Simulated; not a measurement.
# Self-trapping of an added hole in B2O3 (Cmc2_1), part 2 of 2

Aim: find out whether an added hole stays on a pair of O atoms pulled together in B2O3 (Cmc2_1) by distorting the lattice there, how its energy compares with the band edge, and how the answer depends on the level of theory. The model is a cell of 80 host atoms.

Plane-wave PAW DFT, PBEsol+U; relaxation of all atoms of a supercell at fixed charge in a uniform background; PAW set soft_1.

So far. Step 2 (Relaxation with the hole, PBEsol+U (4 eV)): The sizes of the moments in the atoms' spheres add to about 0.8 μB, shared by more than 30 atoms in effect: the carrier has spread out.

### Step 4. States in the gap, PBEsol+U (4 eV)

Level of this step: plane-wave PAW DFT, PBEsol+U; single point of a supercell at fixed charge in a uniform background; PAW set soft_1.

A single point on the relaxed atoms asks for the levels and how far each is spread. It samples one point at (¼, ¼, ¼), where the relaxation took the zone centre alone.

The input, qp1_M1_trap.U4/input.yaml:

```yaml
crystal:
  checkpoint: "../qp1_M1_trap.U4relax.run"
  host: checkpoint
total_charge: 1
basis:
  ecutwfc: 420
  xc_grid: 2
hamiltonian:
  xc: pbesol
  hubbard:
    sites: [{ species: O, l: p, u_eff: 4.0 }]
    projectors: ortho-atomic
  pseudopotentials: { kind: paw, paw: { folder: soft_1 }, xc_functional: pbe }
kpoints:
  mp_grid: { grid: [1, 1, 1], shift: [0.25, 0.25, 0.25] }
magnetization:
  spin_polarized: true
  initial_magnetization: 1
  spin_locking: { lock_magnetization: hard }
scf:
  occupations: { method: fixed }
  max_iter: 60
output:
  forces: true
  charged_corrections:
    epsilon: [3.12, 2.97, 3.02]
    static_epsilon: [6.34, 6.26, 6.28]
    defect_position: [0.580644, 0.773845, 0.479597]
  eigenvalues: true
  eigenstates: { localisation: true }
  populations: true
  efg: {}
  write_density: true
  write_potential: true
  volumetric_format: npy
checkpoint:
  read: "../qp1_M1_trap.U4relax.run"
  write: "../qp1_M1_trap.U4.run"
  compress: false
  write_wavefunctions: true
  write_every: 100000
```

Command:

```
$ dft run input.yaml --threads 4 --pin off --max-ram 9420MiB --backend cpu --events-out ev --progress --plain --runs-dir out
```

Numbers of over 12 decimals in the logs are rounded to 6 here.

The log of the run:

```text
[...]
crystal.checkpoint: the structure is that of <dir>, a `relax` run, at its step 8: its result, under pbesol at a charge of 1 e; 80 atoms read, 2 with a starting moment; crystal.structure_sha256 for this input is
[...]
Crystal: 80 atoms, lattice volume = 598.197 Å³
Basis set: ecut = 420 eV, 11727 PW (Γ), exchange–correlation on 128×128×120 points (8 copies of the dense FFT grid, shifted against one another)
Bands: 272, of which v1, the nominal top of the filled ones, is band 192 counted from 1 (191 counted from 0)
Symmetry: 1 space group operations
[...]
k-points: 1
[...]
Stability of the state it starts from, as read at its close in the collinear treatment: not read negative (Ritz values of 1 − χ₀K, real part plus size of imaginary part, from 0.38 to 0.41, by its mixing steps under no symmetry); [...]
Starting moments: Σ|m| = 1 μB on 2 of 80 sites; this step starts from the density that it was given
[...]
iter 1 solved again at ethr=3.66e-6 eV; its pass at ethr=3.10e-3 eV (dr2=1.40e-2 eV) is discarded
[...]
SCF iter  12: F=-31801.460298 eV  HF=-31801.460298 eV  |F-HF|=2.64e-9  |Δ(HF+E_count)|=  8.59e-10  Δρ=6.56e-7 (↑3.90e-7 ↓6.56e-7)  dr2=4.10e-9  dr2_m=3.60e-10  M=1.000 μB ∫|m|=1.143 μB  ethr=5.26e-12  ⟨swp⟩=5.0  Hψ=2436  notcnv=0
SCF 1 converged in 12 iterations: F = -31801.460298 eV  dr2 = 4.10e-9
[...]
SCF converged after 12 iterations
[...]
Magnetization: 1.0000 μB (192.0000 up, 191.0000 down)
[...]
atom  53  B  V_zz =    -0.979076   η = 0.1624   by run symmetry: allowed
[...]
atom  61  B  V_zz =    -0.982725   η = 0.1967   by run symmetry: allowed
[...]
atom  68  O  V_zz =   -13.414215   η = 0.0542   by run symmetry: allowed
[...]
atom  73  B  V_zz =    -0.978838   η = 0.1617   by run symmetry: allowed
[...]
atom  76  O  V_zz =   +11.999185   η = 0.1992   by run symmetry: allowed
[...]
atom  80  O  V_zz =   -13.005672   η = 0.0626   by run symmetry: allowed
[...]
F Makov-Payne    = n/a  (the rows are of the electrons' constant alone; dft place-levels tells what screens the charge)
[...]
--- Band table (eV) ---
[...]
Occupation matrices written to <dir>
--- Löwdin populations: 80 sites ---
  site symbol       q [e]    m [muB]
     0      B      2.3439    -0.0035
     1      B      2.3423    -0.0034
[...]
26      O      6.3292     0.0152
  [... 1 atom left out ...]
    28      O      6.3325     0.0026
[...]
31      B      2.3424    -0.0032
[...]
36      O      6.3301     0.0132
[...]
52      B      2.3422    -0.0032
[...]
60      B      2.3439    -0.0035
  [... 6 atoms left out ...]
    67      O      6.3286     0.0112
  [... 4 atoms left out ...]
    72      B      2.3422    -0.0032
  [... 2 atoms left out ...]
    75      O      6.4183     0.0428
  [... 3 atoms left out ...]
    79      O      6.3253     0.0239
  spilling = 0.007357 (of n_electrons = 383.000000)
[key lines of the parts left out:]
Free energy (F): -31801.460298 eV
Fermi energy:    4.516018 (↑ 4.427676, ↓ 4.516018) eV
```

Wall time 26 s (4 threads of Intel Xeon Platinum 8488C (Sapphire Rapids), shared host); peak memory 2 GiB.

The column dr2 measures how far the density is from self-consistency, as an energy; F and HF (Harris–Foulkes) agree once it is small.

From eigenstates.tsv, first k-point; energies on the run's zero. The participation number counts the atoms that a state is spread over, of 80; bands count from 0.

| spin | band | energy (eV) | occupation | participation | largest share on | share |
| --- | --- | --- | --- | --- | --- | --- |
| down | 185 | 4.433 | 1.00 | 28.8 | O35 | 0.07 |
| down | 186 | 4.440 | 1.00 | 32.2 | O45 | 0.06 |
| down | 187 | 4.450 | 1.00 | 33.3 | O35 | 0.05 |
| down | 188 | 4.453 | 1.00 | 35.7 | O15 | 0.05 |
| down | 189 | 4.485 | 1.00 | 33.9 | O5 | 0.05 |
| down | 190 | 4.516 | 1.00 | 32.1 | O6 | 0.05 |
| down | 191 | 4.607 | 0.00 | 38.4 | O66 | 0.04 |
| down | 192 | 14.627 | 0.00 | 65.1 | B43 | 0.03 |
| down | 193 | 14.645 | 0.00 | 65.0 | B11 | 0.03 |
| down | 194 | 14.652 | 0.00 | 65.2 | B32 | 0.02 |
| down | 195 | 14.666 | 0.00 | 67.4 | B64 | 0.02 |
| up | 186 | 4.337 | 1.00 | 31.0 | O45 | 0.05 |
| up | 187 | 4.340 | 1.00 | 31.4 | O65 | 0.06 |
| up | 188 | 4.343 | 1.00 | 37.1 | O35 | 0.05 |
| up | 189 | 4.349 | 1.00 | 29.1 | O55 | 0.06 |
| up | 190 | 4.352 | 1.00 | 29.1 | O75 | 0.06 |
| up | 191 | 4.428 | 1.00 | 40.6 | O75 | 0.04 |
| up | 192 | 14.621 | 0.00 | 65.2 | B43 | 0.03 |
| up | 193 | 14.639 | 0.00 | 65.7 | B11 | 0.03 |
| up | 194 | 14.649 | 0.00 | 65.8 | B32 | 0.02 |
| up | 195 | 14.661 | 0.00 | 67.3 | B64 | 0.02 |
| up | 196 | 14.718 | 0.00 | 69.6 | O26 | 0.02 |

Under PBEsol+U (4 eV) at one point at (¼, ¼, ¼), the highest filled state is spin down, spread over 32 of 80 atoms, and the lowest empty one, 0.09 eV above it, is spin down, spread over 38 of 80 atoms.

Löwdin populations of the atoms near the centre, and their excess over far atoms of the same element, which can also hold differences between inequivalent host sites (the log counts sites from 0):

| atom | distance from the centre (Å) | electrons | excess |
| --- | --- | --- | --- |
| B32 | 0.84 | 2.342 | 0.000 |
| O68 | 1.17 | 6.329 | -0.023 |
| O76 | 1.20 | 6.418 | 0.067 |
| O29 | 2.09 | 6.333 | -0.019 |
| O37 | 2.13 | 6.330 | -0.021 |
| B61 | 2.19 | 2.344 | 0.001 |
| B73 | 2.23 | 2.342 | -0.001 |
| O27 | 2.45 | 6.329 | -0.022 |

Spin density in the ab plane at fractional z = 0.480, through the centre, with atoms of O and B within 0.45 Å of it.

Ten even steps from '0' (-0.10 × 1e-2 e/Å³) to '9' (6.88 × 1e-2 e/Å³), each cell a mean:
```
0000000000000000000000000
0021000000000012000000000
0069200000000029600000000
0027300000000005610000000
0001100000000000100000000
0000000000000000000000000
0100000000000000000000000
2210000000002220000000001
2100000000001200000000000
0000000000000000000000000
0000000000000000000000000
0000000000000000000000000
0000000000000000000000000
0021000000000012000000000
0069200000000029600000000
0027300000000005610000000
0001100000000000100000000
0000000000000000000000000
0100000000000000000000000
2210000000002220000000001
2100000000001200000000000
0000000000000000000000000
0000000000000000000000000
0000000000000000000000000
```
Columns run along a (9.1 Å), rows up along b (9.1 Å). Atoms in or near the plane, at fractional coordinates: O at (0.04, 0.17), O at (0.33, 0.46), B at (0.50, 0.34), B at (0.16, 0.00), O at (0.12, 0.38), O at (0.04, 0.67), O at (0.33, 0.96), B at (0.50, 0.84), B at (0.16, 0.50), O at (0.12, 0.88), O at (0.54, 0.17), O at (0.83, 0.46), B at (0.00, 0.34), B at (0.66, 0.00) and more.

Valence density in the ab plane at fractional z = 0.480, through the centre, with atoms of O and B within 0.45 Å of it. It is the smooth field of the valence electrons, not physical close to the nuclei.

Ten even steps from '0' (0.0 e/Å³) to '9' (6.8 e/Å³), each cell a mean:
```
0111002695100011101498300
0254101376200145310157410
1279410022210149720012210
0136410000000125620000000
0011200000000001210000000
2100000000002100000000001
5410000000014530000000002
7941000000004972000000002
3751000000001673000000000
0221000000000122100000000
0011001100000001000110000
0000012441000000001353000
0111002695100011101498300
0254101376200145310157410
1279410022210149720012210
0136410000000125620000000
0011200000000001210000000
2100000000002100000000001
5410000000014530000000002
7941000000004972000000002
3751000000001673000000000
0221000000000122100000000
0011001100000001000110000
0000012441000000001353000
```
Columns run along a (9.1 Å), rows up along b (9.1 Å). Atoms in or near the plane, at fractional coordinates: O at (0.04, 0.17), O at (0.33, 0.46), B at (0.50, 0.34), B at (0.16, 0.00), O at (0.12, 0.38), O at (0.04, 0.67), O at (0.33, 0.96), B at (0.50, 0.84), B at (0.16, 0.50), O at (0.12, 0.88), O at (0.54, 0.17), O at (0.83, 0.46), B at (0.00, 0.34), B at (0.66, 0.00) and more.

Electrostatic potential energy in the ab plane at fractional z = 0.480, through the centre, with atoms of O and B within 0.45 Å of it. With pseudopotentials it is smooth inside the atoms' cores, unlike the true potential.

Ten even steps from '0' (-33 eV) to '9' (14 eV), each cell a mean:
```
9765234001689865325200488
8412567300477621367610167
5400278854543510058874453
1431279998730341149998851
2476689999863266579999974
4578999999975478999999986
1269999999971148999999994
0027999999982005999999995
3016899999996103899999998
8536789999999644789999999
9863478789999874357789999
9862044126999974125214899
9765234001689865325200488
8412567300477621367610167
5400278854543510058874453
1431279998730341149998851
2476689999863266579999974
4578999999975478999999986
1269999999971148999999994
0027999999982005999999995
3016899999996103899999998
8536789999999644789999999
9863478789999874357789999
9862044126999974125214899
```
Columns run along a (9.1 Å; values clipped at the 3rd and 97th percentile), rows up along b (9.1 Å). Atoms in or near the plane, at fractional coordinates: O at (0.04, 0.17), O at (0.33, 0.46), B at (0.50, 0.34), B at (0.16, 0.00), O at (0.12, 0.38), O at (0.04, 0.67), O at (0.33, 0.96), B at (0.50, 0.84), B at (0.16, 0.50), O at (0.12, 0.88), O at (0.54, 0.17), O at (0.83, 0.46), B at (0.00, 0.34), B at (0.66, 0.00) and more.

Uncorrected and at zero smearing, the relaxed cell and the carrier in the undistorted cell agree within 0.02 eV.

No level is given here: the program refused to align this charged cell with the host.

### Step 5. Relaxing again with PBEsol+U (3 eV)

U goes from 4.0 to 3.0 eV, from the same distorted start, to see how the trapping follows it.

The input, qp1_M1_trap.U3relax/input.yaml:

```yaml
crystal:
  lattice:
    - [7.82436686, -4.62351441, 0.0]
    - [7.82436686, 4.62351441, 0.0]
    - [0.0, 0.0, 8.26785375]
  atoms:
    - { symbol: B, position: [0.003135, 0.161969, 0.283844] }
    - { symbol: B, position: [0.496865, 0.338031, 0.033844] }
[... 26 atom lines left out ...]
    - { symbol: O, position: [0.330163, 0.960475, 0.459306] }
[... 2 atom lines left out ...]
    - { symbol: B, position: [0.496865, 0.838031, 0.533844] }
[... 4 atom lines left out ...]
    - { symbol: O, position: [0.460475, 0.830163, 0.709306] }
[... 23 atom lines left out ...]
    - { symbol: B, position: [0.503135, 0.661969, 0.283844] }
[... 6 atom lines left out ...]
    - { symbol: O, position: [0.543315, 0.679467, 0.461241], spin: 0.5 }
[... 7 atom lines left out ...]
    - { symbol: O, position: [0.618659, 0.867921, 0.498067], spin: 0.5 }
[... 3 atom lines left out ...]
    - { symbol: O, position: [0.669837, 0.539525, 0.709306] }
  host:
    repeats: [2, 2, 2]
    atoms:
      - { symbol: B, position: [0.00627, 0.323938, 0.567688] }
      - { symbol: B, position: [0.99373, 0.676062, 0.067688] }
      # ... 8 more atoms of the perfect host
total_charge: 1
basis:
  ecutwfc: 420
  xc_grid: 2
hamiltonian:
  xc: pbesol
  hubbard:
    sites: [{ species: O, l: p, u_eff: 3.0 }]
    projectors: ortho-atomic
  pseudopotentials: { kind: paw, paw: { folder: soft_1 }, xc_functional: pbe }
kpoints:
  mp_grid: { grid: [1, 1, 1] }
magnetization:
  spin_polarized: true
  initial_magnetization: 1
  spin_locking: { lock_magnetization: hard }
scf:
  occupations: { method: fixed }
  max_iter: 60
output:
  forces: true
  charged_corrections:
    epsilon: [3.12, 2.97, 3.02]
    static_epsilon: [6.34, 6.26, 6.28]
    defect_position: [0.580644, 0.773845, 0.479597]
relax:
  f_tol: 0.02
  max_steps: 60
  random_displacement: { amplitude: 0.02, seed: 2325 }
checkpoint:
  write: "../qp1_M1_trap.U3relax.run"
  compress: false
  write_wavefunctions: true
  write_every: 100000
```

Wall time 42 s (4 threads); peak memory 1.3 GiB; 2.7 min of CPU time.

The relaxation took 6 steps and gained 1.04 eV from the distorted start.

From the single point at the end of this step. The sizes of the moments in the atoms' spheres add to about 0.8 μB, shared by more than 30 atoms in effect: the carrier has spread out.

No level is given here: the program refused to align this charged cell with the host.

### Step 6. Relaxing again with PBEsol+U (2 eV)

U goes from 3.0 to 2.0 eV, from the same distorted start, to see how the trapping follows it.

qp1_M1_trap.U2relax/input.yaml, as its differences from qp1_M1_trap.U3relax/input.yaml of step 5:

```diff
@@ -35,3 +35,3 @@
   hubbard:
-    sites: [{ species: O, l: p, u_eff: 3.0 }]
+    sites: [{ species: O, l: p, u_eff: 2.0 }]
     projectors: ortho-atomic
@@ -58,3 +58,3 @@
 checkpoint:
-  write: "../qp1_M1_trap.U3relax.run"
+  write: "../qp1_M1_trap.U2relax.run"
   compress: false
```

Wall time 49 s (4 threads); peak memory 1.3 GiB; 3.1 min of CPU time.

The relaxation took 6 steps and gained 0.98 eV from the distorted start.

From the single point at the end of this step. The sizes of the moments in the atoms' spheres add to about 0.7 μB, shared by more than 30 atoms in effect: the carrier has spread out.

No level is given here: the program refused to align this charged cell with the host.

### Step 7. Relaxing again with PBEsol

As a control, the same structure relaxes without exact exchange or U. The start is the structure of PBEsol+U (4 eV), where the carrier had already spread, so this step is a weak test of trapping. The final points of this step sample the zone centre alone, those of the first one point at (¼, ¼, ¼).

The input, qp1_M1_trap.semirelax/input.yaml:

```yaml
crystal:
  checkpoint: "../qp1_M1_trap.U4relax.run"
  host: checkpoint
total_charge: 1
basis:
  ecutwfc: 420
  xc_grid: 2
hamiltonian:
  xc: pbesol
  pseudopotentials: { kind: paw, paw: { folder: soft_1 }, xc_functional: pbe }
kpoints:
  mp_grid: { grid: [1, 1, 1] }
magnetization:
  spin_polarized: true
  initial_magnetization: 1
  spin_locking: { lock_magnetization: hard }
scf:
  occupations: { method: fermi_dirac, width: 0.01 }
  max_iter: 60
output:
  forces: true
  charged_corrections:
    epsilon: [3.12, 2.97, 3.02]
    static_epsilon: [6.34, 6.26, 6.28]
    defect_position: [0.580644, 0.773845, 0.479597]
relax:
  f_tol: 0.02
  max_steps: 60
  escape_saddle: false
checkpoint:
  write: "../qp1_M1_trap.semirelax.run"
  compress: false
  write_wavefunctions: true
  write_every: 100000
```

It took 44 s on 4 threads; peak memory 1.3 GiB; 2.7 min of CPU time.

The relaxation took 7 steps and gained 0.16 eV, a gain that holds the host's own adjustment to the other functional too.

From the single point at the end of this step. The sizes of the moments in the atoms' spheres add to about 0.7 μB, shared by more than 30 atoms in effect: the carrier has spread out.

No level is given here: the program refused to align this charged cell with the host.

### Step 8. All levels of theory side by side

| level of theory | atoms | k-points | atoms that share the moment | localised | time for the trial state |
| --- | --- | --- | --- | --- | --- |
| PBEsol+U (4 eV) | relaxed | one point at (¼, ¼, ¼) | more than 30 | no | 83 s |
| PBEsol+U (3 eV) | relaxed | one point at (¼, ¼, ¼) | more than 30 | no | 70 s |
| PBEsol+U (2 eV) | relaxed | one point at (¼, ¼, ¼) | more than 30 | no | 76 s |
| PBEsol | relaxed | the zone centre alone | more than 30 | no | 54 s |

### Step 9. Summary of results

| Item | Value |
| --- | --- |
| carrier localised (PBEsol+U (4 eV)) | no |
| carrier localised (PBEsol+U (3 eV)) | no |
| carrier localised (PBEsol+U (2 eV)) | no |
| carrier localised (PBEsol) | no |

In words: With PBEsol+U (4 eV) the hole did not stay localised from this start: it is shared by more than 30 of the 80 atoms in effect. It spreads at every relaxed level of theory in the table. Semilocal functionals favour spread carriers, so their answer alone decides nothing. The point with the carrier in the undistorted cell ran without the search for lower states. The rows differ in their k-points too, so differences between them mix the functional with the sampling. One trial site was relaxed, so another site or form can lie lower. What this leaves open: one k-point off the zone centre stands for the whole zone; the images are only 8.3 Å apart; gap and trapping depend on the U chosen (O p 4.0 eV).

[Logs are printed without paths, hosts, clocks, repeated set-up lines and the standing remarks that a program may print on its own settings, such as how far it seeks lower states.]

[Hosts, paths, dates, database ids (printed as entryN), source tags and the programs' standing remarks are cut or masked in the printed files.]

[For some hosts the program warned that the k-mesh of the response run may be too coarse for force constants and the static dielectric constant; such warnings are not shown here.]
